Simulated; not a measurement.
# Monolayer HgBr2: surface electronic structure, part 2 of 3

Wanted: the bands by layer, the work function or ionisation potential, and valence spectra of monolayer HgBr2.

DFT, r2SCAN, plane-wave PAW, default files, scalar-relativistic (the session's first sound run).

So far, gap on the k-mesh (eV): step 2 (the crystal that the slab is cut from) 2.98.

## 4. Bands by layer

The main run: bands along the zone's path, the projected DOS and the planar potential.

input.yaml reads:

```yaml
crystal:
  lattice:
    - [4.1135625679, 0.0, 0.0]
    - [1.510176373, 3.8263251721, 0.0]
    - [0.0, 0.0, 18.2599788]
  atoms:
    - { symbol: Br, position: [0.4384888966, 0.4384888966, 0.5906635181] }
    - { symbol: Hg, position: [0.1685626256, 0.1685626256, 0.4999603738] }
    - { symbol: Br, position: [0.8985484778, 0.8985484778, 0.4092736221] }
kpoints:
  mp_grid: { grid: [8, 8, 1] }
scf:
  occupations: { method: fermi_dirac, width: 0.02 }
  n_extra_bands: 8
hamiltonian:
  xc: r2scan
  pseudopotentials: { kind: paw }
output:
  forces: true
  write_potential: true
  volumetric_format: []
  efg: { contact_densities: true }
  dos:
    projected: true
    de: 0.05
    e_range: [-30, 12]
    method: { smearing: { sigma: 0.12, scheme: gaussian } }
  eigenstates:
    kpoints:
      - [0.5, 0.0, 0.0]
      - [0.45833333, 0.0, 0.0]
      - [0.41666667, 0.0, 0.0]
      - [0.375, 0.0, 0.0]
      - [0.33333333, 0.0, 0.0]
      - [0.29166667, 0.0, 0.0]
      # [... 40 more points ...]
      - [0.04545455, -0.04545455, 0.0]
      - [0.02272727, -0.02272727, 0.0]
    e_range: [-8.0, 6.0]
    unfold:
      supercell_matrix: [[1, 0, 0], [0, 1, 0], [0, 0, 1]]
      layers:
        axis: 3
        edges: [0.191676, 0.433025, 0.455316, 0.544684, 0.566975, 0.808324]
```

On the command line:

```bash
dft run input.yaml --threads 2 --pin off --max-ram 4096MiB --backend cpu --events-out ev --progress --plain --runs-dir out
```

Numbers of over 12 decimals in the logs are rounded to 6 here.

Output:

```text
[...]
Crystal: 3 atoms, lattice volume = 287.409 Å³
Basis set: ecut = 500 eV, 7311 PW (Γ), exchange–correlation on 128×128×540 points (64 copies of the dense FFT grid, shifted against one another)
Bands: 25, of which v1, the nominal top of the filled ones, is band 17 counted from 1 (16 counted from 0)
Symmetry: 2 space group operations
[...]
k-points: 21 of 64 (time reversal used)
[...]
SCF iter   1: F=—  HF=-19415.189537 eV  |F-HF|=—  |Δ(HF+E_count)|=         —  Δρ=3.12e-3  dr2=2.41e-2  dr2_τ=3.69e-2  ethr=1.77e-3  ⟨swp⟩=9.2  Hψ=3287  notcnv=0
[...]
SCF iter   7: F=-19415.198022 eV  HF=-19415.198022 eV  |F-HF|=4.46e-8  |Δ(HF+E_count)|=   4.82e-8  Δρ=2.56e-6  dr2=7.48e-8  dr2_τ=3.43e-9  ethr=2.94e-10  ⟨swp⟩=12.3  Hψ=3758  notcnv=0
SCF 1 converged in 7 iterations: F = -19415.198022 eV  dr2 = 7.48e-8
[...]
SCF converged after 7 iterations
Free energy (F): -19415.198022 eV
[...]
Internal energy: -19415.198022 eV  (E = F + TS)
E sigma→0 (E₀):  -19415.198022 eV
Fermi energy:    -2.147082 eV
[...]
--- Forces (eV/Å), atoms counted from 1 ---
  atom   1  Br     0.02718709     0.01849777     0.01621769
  atom   2  Hg    -0.00127313    -0.00086622    -0.00064999
  atom   3  Br    -0.02594414    -0.01765208    -0.01540042
  max |Σ_I F_I| component: 1.67e-4 eV/Å
[...]
atom   1  Br V_zz =   +44.237424   η = 0.0110   by run symmetry: allowed
            electrostatic potential = -4898.495555 V   contact ρ = 293004.474788 e/Å³
  atom   2  Hg V_zz =   -49.321699   η = 0.0082   by run symmetry: allowed
            electrostatic potential = -16776.649032 V   contact ρ = 14123017.369723 e/Å³
  atom   3  Br V_zz =   +44.217589   η = 0.0112   by run symmetry: allowed
            electrostatic potential = -4898.497074 V   contact ρ = 293004.477258 e/Å³
--- Band table (eV; the first three rows and the last of 21) ---
  k-point 0: bands = [... 13 lower, -4.3781, -4.2659, -4.0671, -3.7967, -0.5021, 1.8536, 3.4925, 3.5531, ... 4 higher]
  k-point 1: bands = [... 13 lower, -4.4173, -4.3552, -4.2894, -3.8654, -0.3286, 2.2338, 3.2587, 3.7319, ... 4 higher]
  k-point 2: bands = [... 13 lower, -5.0924, -4.4282, -4.3288, -3.8859, -0.1046, 2.5517, 3.2707, 4.1439, ... 4 higher]
  k-point 20: bands = [... 13 lower, -5.3939, -5.3758, -4.2550, -3.9747, -0.3451, 2.3983, 4.0901, 4.4045, ... 4 higher]
```

Run time: 47 s. Hardware: 2 threads of Arm Neoverse V1, shared host; peak memory 1 GiB; 92 s of CPU time.

Numbers from this step:

```yaml
free_energy: -19415.1980 eV
fermi_energy: -2.147 eV
share_of_occupied_states_in_no_projected_shell: 0.0063 of the occupied states in the window
ionisation_potential_upper_face: 7.375 eV
upper_vacuum_level_less_the_lowest_empty_level_kohn_sham_affinity: 4.08 eV
ionisation_potential_lower_face: 7.375 eV
```

A(k,E), total over k along the path and E. Zero: valence-band maximum.

Ten even steps from '0' (0.07 eV⁻¹) to '9' (3.60 eV⁻¹), each cell a mean:
```
222112212210112221000000000221
000000121000000000000000000012
000000000000000000000000000000
000000000000000000000001000000
222222101222222111222222222110
100001222100001221100000000122
000000000000000000000000000000
000000000000000000000000000000
000000000000000000000000000000
000000000000000000000000000000
111111121100000000000000000112
555556888754455554444333345788
555678666799643333334456899866
112432232223565444444566533233
456432222233223444455544332222
331000000001233333333211100000
222222222221112222222111222222
222211111122222222222222221111
000000000000000000000000000000
222221111111112222222222222221
888888878889999999999999888887
777777777777667777777777777777
```
Columns: k along the path (Å⁻¹) from 0 to 3.10 (not evenly spaced); rows upwards: E (eV) from -6.05 to 6.24.

A(k,E), top over k along the path and E. Zero: valence-band maximum.

Ten even steps from '0' (0.02 eV⁻¹) to '9' (1.23 eV⁻¹), each cell a mean:
```
111112111210011111000000000221
000000111000000000000000000011
000000000000000000000000000000
000000000000000000000000000000
111211000122221111122211121100
000001121100001111100000000112
000000000000000000000000000000
000000000000000000000000000000
000000000000000000000000000000
000000000000000000000000000000
111111221100000000000000000112
555556899854444444433333345789
555678766899543333334456899876
112432222223565444334566533222
345432212233223444444443332221
321000000001233333333211000000
111111111111111111111111111111
111100000011111111111111110000
000000000000000000000000000000
000000000000000000000000000000
000000000000000000000000000000
000000000000001111110000000000
```
Columns: k along the path (Å⁻¹) from 0 to 3.10 (not evenly spaced); rows upwards: E (eV) from -6.05 to 6.24.

A(k,E), middle over k along the path and E. Zero: valence-band maximum.

Ten even steps from '_' (0.02 eV⁻¹) to '@' (3.16 eV⁻¹), each cell a mean:
```
......______________________________________________________
____________________________________________________________
____________________________________________________________
____________________________________________________________
..........__________........__________................______
______________..__________________________________________..
____________________________________________________________
____________________________________________________________
____________________________________________________________
____________________________________________________________
____________________________________________________________
....______..........______..............______________......
________....______........__________________............____
________________________......__________..........__________
......______________________________..........______________
____________________________________________________________
......................______..............______............
..........________....................................______
____________________________________________________________
::::::::::::::::::..........::::::::::::::::::::::::::::::::
%%%%%%%%%%%%%%%%%%%%@@@@@@@@@@@@@@@@@@@@@@@@@@@@%%%%%%%%%%%%
********############******************************##########
```
Columns: k along the path (Å⁻¹) from 0 to 3.10 (not evenly spaced); rows upwards: E (eV) from -6.05 to 6.24.

Peaks of A(k,E) at the labelled points: for each region the eleven nearest the zero at most, each over 6 % of that point's highest, and the highest may be left out; weight and spread sum the levels within three half widths or 0.3 eV, so near peaks share levels. Peaks of the spectral function, the first 40 of 93 rows:

| point | weight on | E (eV) | A (1/eV) | weight near the peak | rms spread of levels (eV) |
| --- | --- | --- | --- | --- | --- |
| S | total | -5.57 | 3.158 | 4 | 0.266 |
| S | total | -5.15 | 3.752 | 3 | 0.189 |
| S | total | -3.27 | 1.787 | 1 | 0 |
| S | total | -2.31 | 2.087 | 2 | 0.196 |
| S | total | -1.95 | 2.08 | 2 | 0.196 |
| S | total | -0.55 | 3.047 | 3 | 0.239 |
| S | total | -0.11 | 2.159 | 3 | 0.239 |
| S | total | 3.61 | 1.626 | 1 | 0 |
| S | total | 6.03 | 1.639 | 1 | 0 |
| S | top | -5.59 | 0.11 | 0.084 | 0.232 |
| S | top | -3.27 | 0.317 | 0.171 | 0 |
| S | top | -2.31 | 0.675 | 0.642 | 0.196 |
| S | top | -1.95 | 0.634 | 0.642 | 0.196 |
| S | top | -0.57 | 1.025 | 1.039 | 0.244 |
| S | top | -0.11 | 0.76 | 1.039 | 0.244 |
| S | top | 3.61 | 0.392 | 0.241 | 0 |
| S | top | 6.03 | 0.311 | 0.188 | 0 |
| S | middle | -5.59 | 2.649 | 3.525 | 0.267 |
| S | middle | -5.15 | 3.356 | 2.639 | 0.185 |
| S | middle | -3.27 | 0.89 | 0.509 | 0 |
| S | middle | -2.31 | 0.381 | 0.365 | 0.193 |
| S | middle | -1.95 | 0.448 | 0.365 | 0.193 |
| S | middle | -0.51 | 0.499 | 0.46 | 0.226 |
| S | middle | -0.11 | 0.355 | 0.46 | 0.226 |
| S | middle | 3.61 | 0.588 | 0.362 | 0 |
| S | middle | 6.03 | 0.74 | 0.454 | 0 |
| Γ | total | -5.71 | 3.809 | 5 | 0.401 |
| Γ | total | -5.21 | 3.587 | 4 | 0.26 |
| Γ | total | -3.17 | 1.707 | 1 | 0 |
| Γ | total | -1.55 | 1.82 | 1 | 0 |
| Γ | total | -0.47 | 3.93 | 4 | 0.221 |
| Γ | total | 3.29 | 1.641 | 1 | 0 |
| Γ | total | 5.65 | 1.678 | 1 | 0 |
| Γ | top | -5.73 | 0.105 | 0.151 | 0.368 |
| Γ | top | -3.17 | 0.294 | 0.171 | 0 |
| Γ | top | -1.55 | 0.589 | 0.325 | 0 |
| Γ | top | -0.47 | 1.462 | 1.467 | 0.216 |
| Γ | top | 3.29 | 0.398 | 0.242 | 0 |
| Γ | top | 5.65 | 0.466 | 0.281 | 0 |
| Γ | middle | -5.71 | 3.306 | 4.31 | 0.39 |

The DOS has structure finer than the step of the table below, so its rows give means over 1 eV, whole bins alone (the curve runs from -16.0 to 9.37 eV). Peaks (eV: height): total -13.7: 8.84, -5.6: 13.4, -5.2: 15.7, -0.5: 11.8; Br 4p -3.3: 3.49, -1.9: 4.79, -0.5: 11.3, 3.7: 2.36; Hg 5d -6.2: 5.38, -5.6: 12.6, -5.2: 15.4; Hg 6s -14.0: 0.379, -3.3: 3.10, 3.7: 2.62; Br 4s -13.7: 8.70.

* holds the states left over by the projection beside any projected weight of its own. Table of DOS by E, zero at the valence-band maximum; means over each step; values in states/eV/cell:

| E (eV) | total | Br 4p | Hg 5d | Hg 6s | Br 4s | Hg 6p* |
| --- | --- | --- | --- | --- | --- | --- |
| -15 | 7.1e-4 | 0 | 2.2e-5 | 9.1e-5 | 5.9e-4 | 0 |
| -14 | 3.98 | 0.0171 | 0.104 | 0.137 | 3.71 | 0.00161 |
| -13 | 0.0177 | 6.8e-5 | 8.6e-5 | 2.4e-5 | 0.0175 | 1.4e-5 |
| -12 | 0 | 0 | 0 | 0 | 0 | 0 |
| -11 | 0 | 0 | 0 | 0 | 0 | 0 |
| -10 | 0 | 0 | 0 | 0 | 0 | 0 |
| -9 | 0 | 0 | 0 | 0 | 0 | 0 |
| -8 | 0 | 0 | 0 | 0 | 0 | 0 |
| -7 | 0.00743 | 0.00135 | 0.00565 | 2.8e-5 | 3.8e-4 | 3.7e-5 |
| -6 | 5.30 | 0.567 | 4.57 | 0.0335 | 0.120 | 0.0150 |
| -5 | 4.69 | 0.0827 | 4.59 | 0.00319 | 0.00900 | 0.00265 |
| -4 | 0.100 | 0.0437 | 0.0148 | 0.0394 | 0.00200 | 4.4e-4 |
| -3 | 1.99 | 0.914 | 0.275 | 0.735 | 0.0508 | 0.0110 |
| -2 | 3.14 | 3.00 | 0.0403 | 0.00479 | 0.00805 | 0.0890 |
| -1 | 3.91 | 3.72 | 0.144 | 0.00936 | 0.00198 | 0.0436 |
| 0 | 2.86 | 2.63 | 0.181 | 0.0391 | 0.00124 | 0.0124 |
| 1 | 0 | 0 | 0 | 0 | 0 | 0 |
| 2 | 0 | 0 | 0 | 0 | 0 | 0 |
| 3 | 0.239 | 0.101 | 0.00777 | 0.112 | 0.0101 | 0.00782 |
| 4 | 1.76 | 0.760 | 0.0499 | 0.841 | 0.0547 | 0.0556 |
| 5 | 0.00264 | 0 | 0 | 0 | 0 | 0.00264 |
| 6 | 1.09 | 0.0148 | 2.7e-4 | 0.00263 | 6.0e-4 | 1.08 |
| 7 | 2.33 | 0.0417 | 8.2e-4 | 0.00505 | 7.4e-4 | 2.28 |
| 8 | 2.54 | 0.0193 | 5.1e-4 | 0.00128 | 2.3e-4 | 2.52 |

This run's widths, added to any smearing of the DOS itself: Gaussian 0.6 eV, Lorentzian 0.1 eV plus 0.03 an eV of depth. Intensity against binding energy, zero at the valence-band maximum; values in % of the maximum within 13 eV:

| binding energy (eV) | 150 eV | 1486.7 eV | 5950 eV |
| --- | --- | --- | --- |
| -1.0 | 1.13 | 0.514 | 0.447 |
| -0.5 | 4.22 | 1.74 | 1.44 |
| 0.0 | 33.8 | 13.2 | 10.7 |
| 0.5 | 77.4 | 29.0 | 22.9 |
| 1.0 | 42.0 | 15.6 | 12.3 |
| 1.5 | 36.0 | 13.2 | 10.3 |
| 2.0 | 39.4 | 14.2 | 11.0 |
| 2.5 | 18.3 | 7.03 | 5.82 |
| 3.0 | 17.0 | 8.67 | 9.04 |
| 3.5 | 19.9 | 10.8 | 11.5 |
| 4.0 | 6.57 | 4.86 | 4.96 |
| 4.5 | 13.1 | 12.7 | 12.7 |
| 5.0 | 64.3 | 64.8 | 64.9 |
| 5.5 | 98.5 | 98.0 | 98.0 |
| 6.0 | 62.2 | 58.2 | 58.2 |
| 6.5 | 25.4 | 22.4 | 22.5 |
| 7.0 | 5.67 | 5.03 | 5.05 |
| 7.5 | 2.32 | 2.03 | 2.05 |
| 8.0 | 1.44 | 1.21 | 1.23 |
| 8.5 | 1.06 | 0.834 | 0.866 |
| 9.0 | 0.874 | 0.634 | 0.674 |
| 9.5 | 0.792 | 0.520 | 0.571 |
| 10.0 | 0.785 | 0.460 | 0.525 |
| 10.5 | 0.851 | 0.439 | 0.527 |
| 11.0 | 1.01 | 0.461 | 0.583 |
| 11.5 | 1.35 | 0.543 | 0.725 |
| 12.0 | 2.05 | 0.746 | 1.05 |
| 12.5 | 3.85 | 1.30 | 1.90 |
| 13.0 | 10.9 | 3.51 | 5.26 |
| 13.5 | 38.4 | 12.1 | 18.3 |
| 14.0 | 52.7 | 16.9 | 25.4 |
| 14.5 | 22.0 | 7.13 | 10.7 |
| 15.0 | 6.29 | 2.07 | 3.08 |
| 15.5 | 2.69 | 0.903 | 1.33 |
| 16.0 | 1.53 | 0.526 | 0.763 |

Maxima picked by a test of local sharpness, so broad peaks and shoulders can be missing; peaks within 0.45 eV of a curve's cut are left out. Valence peaks, by row:

| photon energy (eV) | binding energy (eV) | height (% of the maximum within 13 eV) | main shell | its share (%) |
| --- | --- | --- | --- | --- |
| 150 | 13.85 | 55.39 | Br 4s | 97.05 |
| 150 | 5.4 | 100 | Hg 5d | 95.71 |
| 150 | 3.3 | 23.62 | Br 4p | 58.19 |
| 150 | 1.85 | 41.72 | Br 4p | 96.1 |
| 150 | 0.5004 | 78.02 | Br 4p | 94.33 |
| 1487 | 13.9 | 17.64 | Br 4s | 91.81 |
| 1487 | 5.4 | 100 | Hg 5d | 98.56 |
| 1487 | 3.3 | 12.45 | Hg 5d | 48.77 |
| 1487 | 1.85 | 14.98 | Br 4p | 90.48 |
| 1487 | 0.5004 | 29.27 | Br 4p | 84.97 |
| 5950 | 13.85 | 26.6 | Br 4s | 94.07 |
| 5950 | 5.4 | 100 | Hg 5d | 98.74 |
| 5950 | 3.3 | 13.29 | Hg 5d | 45.79 |
| 5950 | 1.85 | 11.67 | Br 4p | 86.66 |
| 5950 | 0.5004 | 23.08 | Br 4p | 80.39 |

From the valence-band maximum. The planar mean, electrostatic potential by z:

z (Å), planar mean, electrostatic potential (eV) and a bar from the least value:
```
      0.0       7.37 ##############################
      0.5       7.37 ##############################
      1.0       7.37 ##############################
      1.5       7.37 ##############################
      2.0       7.37 ##############################
      2.5       7.37 ##############################
      3.0       7.37 ##############################
      3.5       7.37 ##############################
      4.0       7.37 ##############################
      4.5       7.37 ##############################
      5.0       7.36 ##############################
      5.5       7.32 ##############################
      6.0       7.07 #############################
      6.5       5.85 ##########################
      7.0      -0.04 ##########
      7.5      -4.03 
      8.0      -1.07 ########
      8.5      -0.74 #########
      9.0      -3.76 #
      9.5      -2.76 ###
     10.0       0.61 ############
     10.5      -3.20 ##
     11.0      -3.01 ###
     11.5       3.55 ####################
     12.0       6.65 ############################
     12.5       7.24 ##############################
     13.0       7.35 ##############################
     13.5       7.37 ##############################
     14.0       7.37 ##############################
     14.5       7.37 ##############################
     15.0       7.37 ##############################
     15.5       7.37 ##############################
     16.0       7.37 ##############################
     16.5       7.37 ##############################
     17.0       7.37 ##############################
     17.5       7.37 ##############################
     18.0       7.37 ##############################
```

Shapes are the site's partial DOS without matrix elements, which overweights lines from ligand s bands. The intensity by emission energy less the core level's binding energy, zero at the valence-band maximum; read off at these points; values in % of the unpolarised maximum:

| emission energy less the core level's binding energy (eV) | Br K-beta valence | Br K-beta valence, E along x | Br K-beta valence, E along y | Br K-beta valence, E along z | Br L3-N1 |
| --- | --- | --- | --- | --- | --- |
| -16.00 | 1.21 | 1.20 | 1.17 | 1.25 | 12.2 |
| -15.50 | 1.32 | 1.31 | 1.27 | 1.39 | 19.6 |
| -15.00 | 1.45 | 1.43 | 1.38 | 1.55 | 34.7 |
| -14.50 | 1.60 | 1.57 | 1.50 | 1.73 | 64.9 |
| -14.00 | 1.75 | 1.72 | 1.63 | 1.89 | 97.6 |
| -13.50 | 1.88 | 1.85 | 1.76 | 2.01 | 84.3 |
| -13.00 | 2.00 | 1.99 | 1.90 | 2.11 | 47.4 |
| -12.50 | 2.15 | 2.16 | 2.06 | 2.24 | 25.6 |
| -12.00 | 2.34 | 2.36 | 2.26 | 2.42 | 15.2 |
| -11.50 | 2.58 | 2.61 | 2.49 | 2.65 | 9.95 |
| -11.00 | 2.88 | 2.92 | 2.78 | 2.94 | 6.99 |
| -10.50 | 3.25 | 3.30 | 3.12 | 3.32 | 5.19 |
| -10.00 | 3.70 | 3.78 | 3.54 | 3.78 | 4.02 |
| -9.50 | 4.28 | 4.38 | 4.07 | 4.38 | 3.24 |
| -9.00 | 5.02 | 5.17 | 4.74 | 5.16 | 2.71 |
| -8.50 | 6.01 | 6.22 | 5.61 | 6.20 | 2.38 |
| -8.00 | 7.36 | 7.67 | 6.78 | 7.64 | 2.22 |
| -7.50 | 9.25 | 9.70 | 8.38 | 9.66 | 2.31 |
| -7.00 | 11.8 | 12.5 | 10.6 | 12.4 | 2.93 |
| -6.50 | 14.9 | 15.7 | 13.3 | 15.6 | 4.42 |
| -6.00 | 17.6 | 18.4 | 16.0 | 18.4 | 4.82 |
| -5.50 | 19.7 | 20.4 | 18.4 | 20.5 | 3.24 |
| -5.00 | 22.1 | 22.7 | 20.9 | 22.8 | 2.22 |
| -4.50 | 26.3 | 26.9 | 24.9 | 27.0 | 1.75 |
| -4.00 | 33.2 | 34.1 | 31.4 | 34.1 | 1.85 |
| -3.50 | 42.9 | 44.1 | 40.6 | 44.1 | 2.49 |
| -3.00 | 54.7 | 56.2 | 52.0 | 55.8 | 2.31 |
| -2.50 | 68.5 | 69.9 | 66.1 | 69.3 | 1.53 |
| -2.00 | 82.6 | 83.0 | 82.1 | 82.6 | 1.16 |
| -1.50 | 93.4 | 92.0 | 96.8 | 91.4 | 0.899 |
| -1.00 | 99.5 | 96.2 | 107 | 95.2 | 0.711 |
| -0.93 | 99.9 | 96.2 | 108 | 95.2 | 0.692 |
| -0.83 | 100.0 | 96.0 | 109 | 95.1 | 0.667 |
| -0.73 | 99.6 | 95.3 | 109 | 94.5 | 0.645 |
| -0.50 | 96.6 | 91.9 | 107 | 91.3 | 0.599 |
| 0.00 | 80.4 | 76.0 | 89.5 | 75.5 | 0.503 |
| 0.50 | 58.7 | 55.6 | 65.4 | 55.0 | 0.420 |
| 1.00 | 40.9 | 38.9 | 45.4 | 38.4 | 0.367 |

Recipe: projected DOS times atomic cross section and asymmetry factor (unpolarised light, 45° from the beam), occupied states only, Fermi edge at 300 K, a Lorentzian width of 0.1 eV growing by 0.03 eV per eV of binding energy, and a resolution of 0.6 eV. Each atom is damped by exp[−depth/(λ cos θ)], θ = 0° from the normal, λ from the universal curve. Curves are cut 10 eV under the photon energy, above any shell that the free atom's threshold puts out of reach, or at the lower edge of the window: 16.1 eV at 150 eV, 16.1 eV at 1486.7 eV and 16.1 eV at 5950 eV. A star in tables and legends marks shells that hold the states left over by the projection (0.6 % of the filled ones), a stand-in for orbitals that the files don't project on. Matrix elements of the solid and inelastic losses aren't modelled, nor non-dipole terms, which matter above 3 keV.

Share of each shell in the spectrum's area (%), by photon energy:

| shell | 150 eV | 1486.7 eV | 5950 eV |
| --- | --- | --- | --- |
| Br 4s | 21.0 | 10.5 | 16.1 |
| Br 4p | 38.9 | 21.8 | 16.1 |
| Hg 6s | 0.9 | 0.7 | 1.6 |
| Hg 5d | 39.1 | 66.8 | 66.1 |

Cross sections used, in Mb an electron:

| shell | 150 eV | 1486.7 eV | 5950 eV |
| --- | --- | --- | --- |
| Br 4s | 0.046 | 0.0013 | 7.8e-5 |
| Br 4p | 0.026 | 8.7e-4 | 2.4e-5 |
| Hg 6s | 0.0070 | 3.3e-4 | 3.1e-5 |
| Hg 5d | 0.034 | 0.0028 | 1.1e-4 |

[end of part 2 of 3]

[Logs are printed without paths, hosts, clocks, repeated set-up lines and the standing remarks that a program may print on its own settings, such as how far it seeks lower states.]

[Hosts, paths, dates, database ids (printed as entryN), source tags and the programs' standing remarks are cut or masked in the printed files.]

[Maps of the electrostatic potential energy from the program leave out the sawtooth potential of an applied field or a dipole correction, so their vacuum need not be flat; work functions include it.]
